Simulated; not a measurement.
# The complex V_F-H in MgF2 (P4_2/mnm) at charge +1, part 2 of 2

Aim: the structure, spin and electronic states of V_F-H in MgF2 (P4_2/mnm) with charge +1. The model is a cell of 72 host atoms with 1 F taken out and 1 H put in.

Plane-wave PAW DFT, PBEsol; relaxation and single points of a defect supercell at fixed charge in a uniform background.

So far: Set-up; Relaxing the atoms, PBEsol.

**2. Relaxing the atoms, PBEsol (continued)**

Level of this step: plane-wave PAW DFT, PBEsol; relaxation of all atoms of a defect supercell at fixed charge in a uniform background; PAW set soft_1.

Step by step:

| step | energy less that of the first step (eV) | largest force component (eV/Å) |
| --- | --- | --- |
| 1 | 0.0000 | 2.4655 |
| 2 | -1.1118 | 1.7867 |
| 3 | -2.1143 | 0.4689 |
| 4 | -2.2587 | 0.1199 |
| 5 | -2.3011 | 0.1372 |
| 6 | -2.3392 | 0.1178 |
| 7 | -2.3646 | 0.0475 |
| 8 | -2.3702 | 0.0112 |

The atoms that moved most (Å, from the sites as typed, ahead of the random displacement, the mean shift of all atoms taken out):

| atom | dx | dy | dz | length |
| --- | --- | --- | --- | --- |
| H72 | 0.757 | 0.489 | 0.000 | 0.901 |
| Mg25 | -0.194 | 0.146 | 0.000 | 0.243 |
| Mg61 | 0.107 | -0.133 | -0.135 | 0.217 |
| Mg67 | 0.106 | -0.133 | 0.135 | 0.217 |
| F29 | -0.102 | 0.075 | 0.000 | 0.127 |
| F41 | 0.032 | -0.051 | -0.092 | 0.111 |
| F53 | 0.032 | -0.051 | 0.092 | 0.111 |
| F47 | -0.089 | 0.061 | 0.000 | 0.107 |

The largest force component ends at 0.0112 eV/Å, within the tolerance of 0.02 eV/Å. The energy fell by 2.37 eV, counted from the randomly displaced start.

Neighbours of the ideal centre at the end:

| atom | distance (Å) |
| --- | --- |
| H72 | 0.885 |
| Mg67 | 2.217 |
| Mg61 | 2.219 |
| Mg25 | 2.227 |
| F47 | 2.478 |
| F32 | 2.736 |
| F27 | 2.737 |
| F34 | 2.744 |
| F28 | 2.745 |
| F70 | 2.762 |
| F64 | 2.763 |
| F15 | 2.772 |
| F9 | 2.773 |

Neighbours of the added atoms: H72: F70 2.29, F64 2.29, Mg25 2.33 Å.

**3. Single point on the relaxed structure**

The relaxed structure is kept and the sampling changed to a 2×2×2 shifted mesh. This run also reports how far each state near the gap is spread, and the spin density at the nuclei.

The sampling is now a 2×2×2 shifted mesh.

qp1_M1.point/input.yaml

```yaml
crystal:
  checkpoint: "../qp1_M1.relax.run"
  host: checkpoint
total_charge: 1
basis:
  ecutwfc: 420
  xc_grid: 2
hamiltonian:
  xc: pbesol
  pseudopotentials: { kind: paw, paw: { folder: soft_1 }, xc_functional: pbe }
kpoints:
  mp_grid: { grid: [2, 2, 2], shift: [0.5, 0.5, 0.5] }
magnetization:
  spin_polarized: true
  initial_magnetization: 1
  spin_locking: { lock_magnetization: hard }
scf:
  occupations: { method: fermi_dirac, width: 0.01 }
  max_iter: 60
output:
  forces: true
  eigenvalues: true
  charged_corrections:
    epsilon: [2.03, 2.03, 2.06]
    static_epsilon: [5.73, 5.73, 4.84]
    defect_position: [0.401731, 0.598269, 0.5]
  eigenstates: { localisation: true }
  populations: true
  efg: {}
checkpoint:
  read: "../qp1_M1.relax.run"
  write: "../qp1_M1.point.run"
  compress: false
  write_wavefunctions: false
  write_every: 100000
```

The run is started by

```bash
$ dft run input.yaml --threads 4 --pin off --max-ram 7536MiB --backend cpu --events-out ev --progress --plain --runs-dir out
```

Numbers of over 12 decimals in the logs are rounded to 6 here.

The log of the run:

```text
[...]
crystal.checkpoint: the structure is that of <dir>, a `relax` run, at its step 8: its result, under pbesol at a charge of 1 e; 72 atoms read, 0 with a starting moment; crystal.structure_sha256 for this input is
[...]
Crystal: 72 atoms, lattice volume = 791.292 Å³
Basis set: ecut = 420 eV, 15483 PW (Γ), exchange–correlation on 128×128×128 points (8 copies of the dense FFT grid, shifted against one another)
Bands: 357, of which v1, the nominal top of the filled ones, is band 285 counted from 1 (284 counted from 0)
Symmetry: 1 space group operations
[...]
k-points: 4 of 8 (time reversal used)
[...]
Stability of the state it starts from, as read at its close in the collinear treatment: not read negative (Ritz values of 1 − χ₀K, real part plus size of imaginary part, from 1.0 to 1.1, by its mixing steps under no symmetry); [...]
Starting moments: Σ|m| = 1 μB on 72 of 72 sites; this step starts from the density that it was given
[...]
iter 1 solved again at ethr=3.06e-8 eV; its pass at ethr=3.10e-3 eV (dr2=1.74e-4 eV) is discarded
[...]
SCF iter   3: F=-83647.563225 eV  HF=-83647.563225 eV  |F-HF|=4.23e-9  |Δ(HF+E_count)|=   1.02e-6  Δρ=8.92e-7 (↑8.92e-7 ↓8.52e-7)  dr2=1.11e-8  dr2_m=1.16e-9  M=1.000 μB ∫|m|=1.036 μB  ethr=1.76e-11  ⟨swp⟩=5.5  Hψ=10845  notcnv=0
SCF 1 converged in 3 iterations: F = -83647.563225 eV  dr2 = 1.11e-8
[...]
SCF converged after 3 iterations
Magnetization: 1.0000 μB (285.0000 up, 284.0000 down)
Absolute magnetization: 1.0358 μB (∫|ρ↑−ρ↓|, with the PAW one-centre terms)
[...]
Per-site moments (μB) at R_I (Å): [(1.6433731409928466e-5, 0.819293), (8.727729665806291e-6, 0.819538), (7.909153146987786e-5, 0.819178), [... 69 left out ...]
Free energy (F): -83647.563225 eV
[...]
Internal energy: -83647.563225 eV  (E = F + TS)
E sigma→0 (E₀):  -83647.563225 eV
Fermi energy:    4.082535 (↑ 6.156147, ↓ 3.782004) eV
[...]
--- Forces (eV/Å), atoms counted from 1 ---
  atom   1  Mg    -0.00110347    -0.00120724    -0.00224147
  atom   2  Mg    -0.00308873     0.00201076     0.00020298
  [... 22 atoms left out ...]
  atom  25  Mg    -0.01111984     0.00464659    -0.00095390
  [... 1 atom left out ...]
  atom  27  F     -0.00016904     0.00414846    -0.00241879
  atom  28  F      0.00054363    -0.00296269     0.00024529
  [... 3 atoms left out ...]
  atom  32  F     -0.00015570     0.00438177     0.00289495
  [... 1 atom left out ...]
  atom  34  F      0.00080471    -0.00319429    -0.00028598
  [... 12 atoms left out ...]
  atom  47  F     -0.00286445     0.00323225     0.00093035
  [... 13 atoms left out ...]
  atom  61  Mg     0.00024638     0.00061039    -0.00377932
  [... 5 atoms left out ...]
  atom  67  Mg     0.00177215     0.00117698     0.00553589
  [... 2 atoms left out ...]
  atom  70  F      0.00406410    -0.00671867    -0.00122893
  [... 1 atom left out ...]
  atom  72  H     -0.00167122     0.00080000     0.00002625
  max |Σ_I F_I| component: 1.82e-5 eV/Å
--- PAW observables at the nuclei: V_zz in 10²¹ V/m², potentials from the cell's mean, atoms counted from 1 ---
  [... 48 lines on atoms farther from the defect left out ...]
  atom  25  Mg V_zz =    +1.078023   η = 0.9703   by run symmetry: allowed
            electrostatic potential = -1099.736468 V   contact ρ = 7790.920327 e/Å³   contact ρ_s (e/Å³): all electrons +0.027912, valence +0.026614
  [... 2 lines on atoms farther from the defect left out ...]
  atom  27  F  V_zz =    -4.153700   η = 0.4216   by run symmetry: allowed
[...]
atom  28  F  V_zz =    -4.438105   η = 0.3589   by run symmetry: allowed
[...]
atom  32  F  V_zz =    -4.153263   η = 0.4221   by run symmetry: allowed
[...]
atom  34  F  V_zz =    -4.437707   η = 0.3591   by run symmetry: allowed
[...]
atom  47  F  V_zz =    -6.395654   η = 0.2979   by run symmetry: allowed
[...]
atom  61  Mg V_zz =    +1.753851   η = 0.0253   by run symmetry: allowed
[...]
atom  67  Mg V_zz =    +1.754211   η = 0.0235   by run symmetry: allowed
[...]
atom  70  F  V_zz =    -5.227922   η = 0.4669   by run symmetry: allowed
[...]
atom  72  H  V_zz =    +0.128425   η = 0.0152   by run symmetry: allowed
[...]
F Makov-Payne    = n/a  (the rows are of the electrons' constant alone; dft place-levels tells what screens the charge)
[...]
--- Band table (eV; the first three rows and the last of 8) ---
[...]
[... further k-points left out ...]
--- Löwdin populations: 72 sites ---
  site symbol       q [e]    m [muB]
     0     Mg      8.3424     0.0000
     1     Mg      8.3415     0.0000
  [... 22 atoms left out ...]
    24     Mg      8.3451     0.0120
  [... 1 atom left out ...]
    26      F      7.7595     0.0249
    27      F      7.7724     0.0032
  [... 3 atoms left out ...]
    31      F      7.7595     0.0250
  [... 1 atom left out ...]
    33      F      7.7724     0.0032
  [... 12 atoms left out ...]
    46      F      7.7658     0.0109
  [... 13 atoms left out ...]
    60     Mg      8.3437     0.0105
  [... 5 atoms left out ...]
    66     Mg      8.3438     0.0105
  [... 2 atoms left out ...]
    69      F      7.7556     0.0297
  [... 1 atom left out ...]
    71      H      1.0308     0.7976
  spilling = 0.004296 (of n_electrons = 569.000000)
```

The job ended after 2.7 min (4 threads of Arm Neoverse V1, shared host; peak memory 5.2 GiB; 10 min of CPU time).

The column dr2 measures how far the density is from self-consistency, as an energy; F and HF (Harris–Foulkes) agree once it is small.

Under PBEsol at a 2×2×2 shifted mesh the largest force component on this structure is 0.01 eV/Å.

From eigenstates.tsv, first k-point; energies on the run's zero. The participation number counts the atoms that a state is spread over, of 72; bands count from 0.

| spin | band | energy (eV) | occupation | participation | largest share on | share |
| --- | --- | --- | --- | --- | --- | --- |
| down | 278 | 1.791 | 1.00 | 31.7 | F3 | 0.07 |
| down | 279 | 1.818 | 1.00 | 27.5 | F62 | 0.09 |
| down | 280 | 1.880 | 1.00 | 26.4 | F45 | 0.09 |
| down | 281 | 1.887 | 1.00 | 20.0 | F71 | 0.09 |
| down | 282 | 1.907 | 1.00 | 20.6 | F38 | 0.08 |
| down | 283 | 2.081 | 1.00 | 36.1 | F5 | 0.05 |
| down | 284 | 5.480 | 0.00 | 2.3 | H72 | 0.66 |
| down | 285 | 9.726 | 0.00 | 69.1 | H72 | 0.03 |
| down | 286 | 10.656 | 0.00 | 53.4 | F47 | 0.05 |
| down | 287 | 10.750 | 0.00 | 52.1 | F33 | 0.04 |
| down | 288 | 11.123 | 0.00 | 49.1 | H72 | 0.05 |
| up | 279 | 1.815 | 1.00 | 26.9 | F62 | 0.09 |
| up | 280 | 1.877 | 1.00 | 25.5 | F45 | 0.09 |
| up | 281 | 1.886 | 1.00 | 20.1 | F40 | 0.09 |
| up | 282 | 1.906 | 1.00 | 20.4 | F38 | 0.08 |
| up | 283 | 2.076 | 1.00 | 35.5 | F5 | 0.05 |
| up | 284 | 2.684 | 1.00 | 3.2 | H72 | 0.53 |
| up | 285 | 9.624 | 0.00 | 64.6 | H72 | 0.04 |
| up | 286 | 10.522 | 0.00 | 29.6 | H72 | 0.10 |
| up | 287 | 10.640 | 0.00 | 46.1 | H72 | 0.06 |
| up | 288 | 10.908 | 0.00 | 39.3 | H72 | 0.08 |
| up | 289 | 11.366 | 0.00 | 44.0 | H72 | 0.07 |

Under PBEsol at the first k-point of a 2×2×2 shifted mesh, the highest filled state is spin up, spread over 3 of 72 atoms, and the lowest empty one, 2.80 eV above it, is spin down, spread over 2 of 72 atoms.

Löwdin populations of the atoms near the centre, and their excess over far atoms of the same element, which can also hold differences between inequivalent host sites (the log counts sites from 0):

| atom | distance from the centre (Å) | electrons | excess |
| --- | --- | --- | --- |
| H72 | 0.89 | 1.031 | - |
| Mg67 | 2.22 | 8.344 | 0.002 |
| Mg61 | 2.22 | 8.344 | 0.002 |
| Mg25 | 2.23 | 8.345 | 0.003 |
| F47 | 2.48 | 7.766 | -0.008 |
| F32 | 2.74 | 7.760 | -0.015 |
| F27 | 2.74 | 7.760 | -0.015 |
| F34 | 2.74 | 7.772 | -0.002 |

The largest moments in the atoms' spheres: H72 0.65, F70 0.03, F64 0.03, F32 0.03, F27 0.03, F47 0.01 μB.

Isotropic hyperfine couplings from the contact spin densities (Fermi contact term with core polarisation, no dipolar part), the largest:

| atom | isotope | distance from the centre (Å) | contact spin density (e/Å³) | A (MHz) |
| --- | --- | --- | --- | --- |
| H72 | 1H | 0.89 | 1.89 | 1252.5 |
| F70 | 19F | 2.76 | 0.205 | 127.6 |
| F64 | 19F | 2.76 | 0.204 | 127.5 |
| F32 | 19F | 2.74 | 0.146 | 91.1 |
| F27 | 19F | 2.74 | 0.146 | 91.0 |
| F47 | 19F | 2.48 | 0.0753 | 46.9 |
| F65 | 19F | 3.33 | 0.0417 | 26.0 |
| F28 | 19F | 2.74 | 0.0138 | 8.6 |
| F34 | 19F | 2.74 | 0.0138 | 8.6 |
| F9 | 19F | 2.77 | 0.00891 | 5.6 |

From the caveats of place-levels on the PBEsol run of this state at a 2×2×2 shifted mesh, each cut to its opening words:

- charge +1 (1 μB): its displacements don't fall off away from the defect: farther atoms stand 0.044 Å off the host's places
- charge +1 (1 μB): flagged: stability check not made

**4. Results**

```
charge                                                                 : +1
total moment                                                           : 1.00 μB, locked in the input
energy gained in the first finished relaxation of this state as set up : 2.37 eV, from the start as set up
largest displacement from the places given at the start                : 0.90 Å
atoms nearest to the centre                                            : H 0.89, Mg 2.22, Mg 2.22, Mg 2.23, F 2.48, F 2.74, F 2.74, F 2.74, F 2.74, F 2.76, F 2.76, F 2.77, F 2.77 Å
correction by place-levels, image charge and alignment (PBEsol)        : 0.31 eV
highest filled state at the first k-point                              : spin up, spread over 3 of 72 atoms
lowest empty state at the first k-point                                : 2.80 eV above it, spin down, spread over 2 of 72 atoms
largest moment in an atom's sphere                                     : 0.65 μB on H72
largest contact hyperfine coupling                                     : 1253 MHz (1H, H72)
```

In words: At charge +1 the cell relaxes by 2.37 eV from its start (a figure that depends in part on that start) in its first finished relaxation; after the last one (PBEsol) atoms stand up to 0.90 Å from the places given at the start; at the first k-point the highest filled state is spread over 3 of 72 atoms and the lowest empty one lies 2.80 eV above it. place-levels (PBEsol) holds charge +1 at 1 μB, and puts (+1/0) at 1.39 eV above the valence top, with a gap of 6.89 eV. The energy fell by 2.370 eV from the randomly displaced start; against the sites as typed, H72 ends farthest off, by 0.90 Å, once the mean shift is taken out. Against a neutral run at the same places, place-levels reads the difference in charge as narrow (0.83 Å where it is widest against the cell, wide from 1.61 Å); the carrier so read can be that of either run. Keep in mind: PBEsol makes the gap too small and tends to spread out bound carriers.

[Logs are printed without paths, hosts, clocks, repeated set-up lines and the standing remarks that a program may print on its own settings, such as how far it seeks lower states.]

[Hosts, paths, dates, database ids (printed as entryN), source tags and the programs' standing remarks are cut or masked in the printed files.]

[A defect's name tells the site on which it was built; relaxed atoms can leave that site.]

[For some hosts the program warned that the k-mesh of the response run may be too coarse for force constants and the static dielectric constant; such warnings are not shown here.]
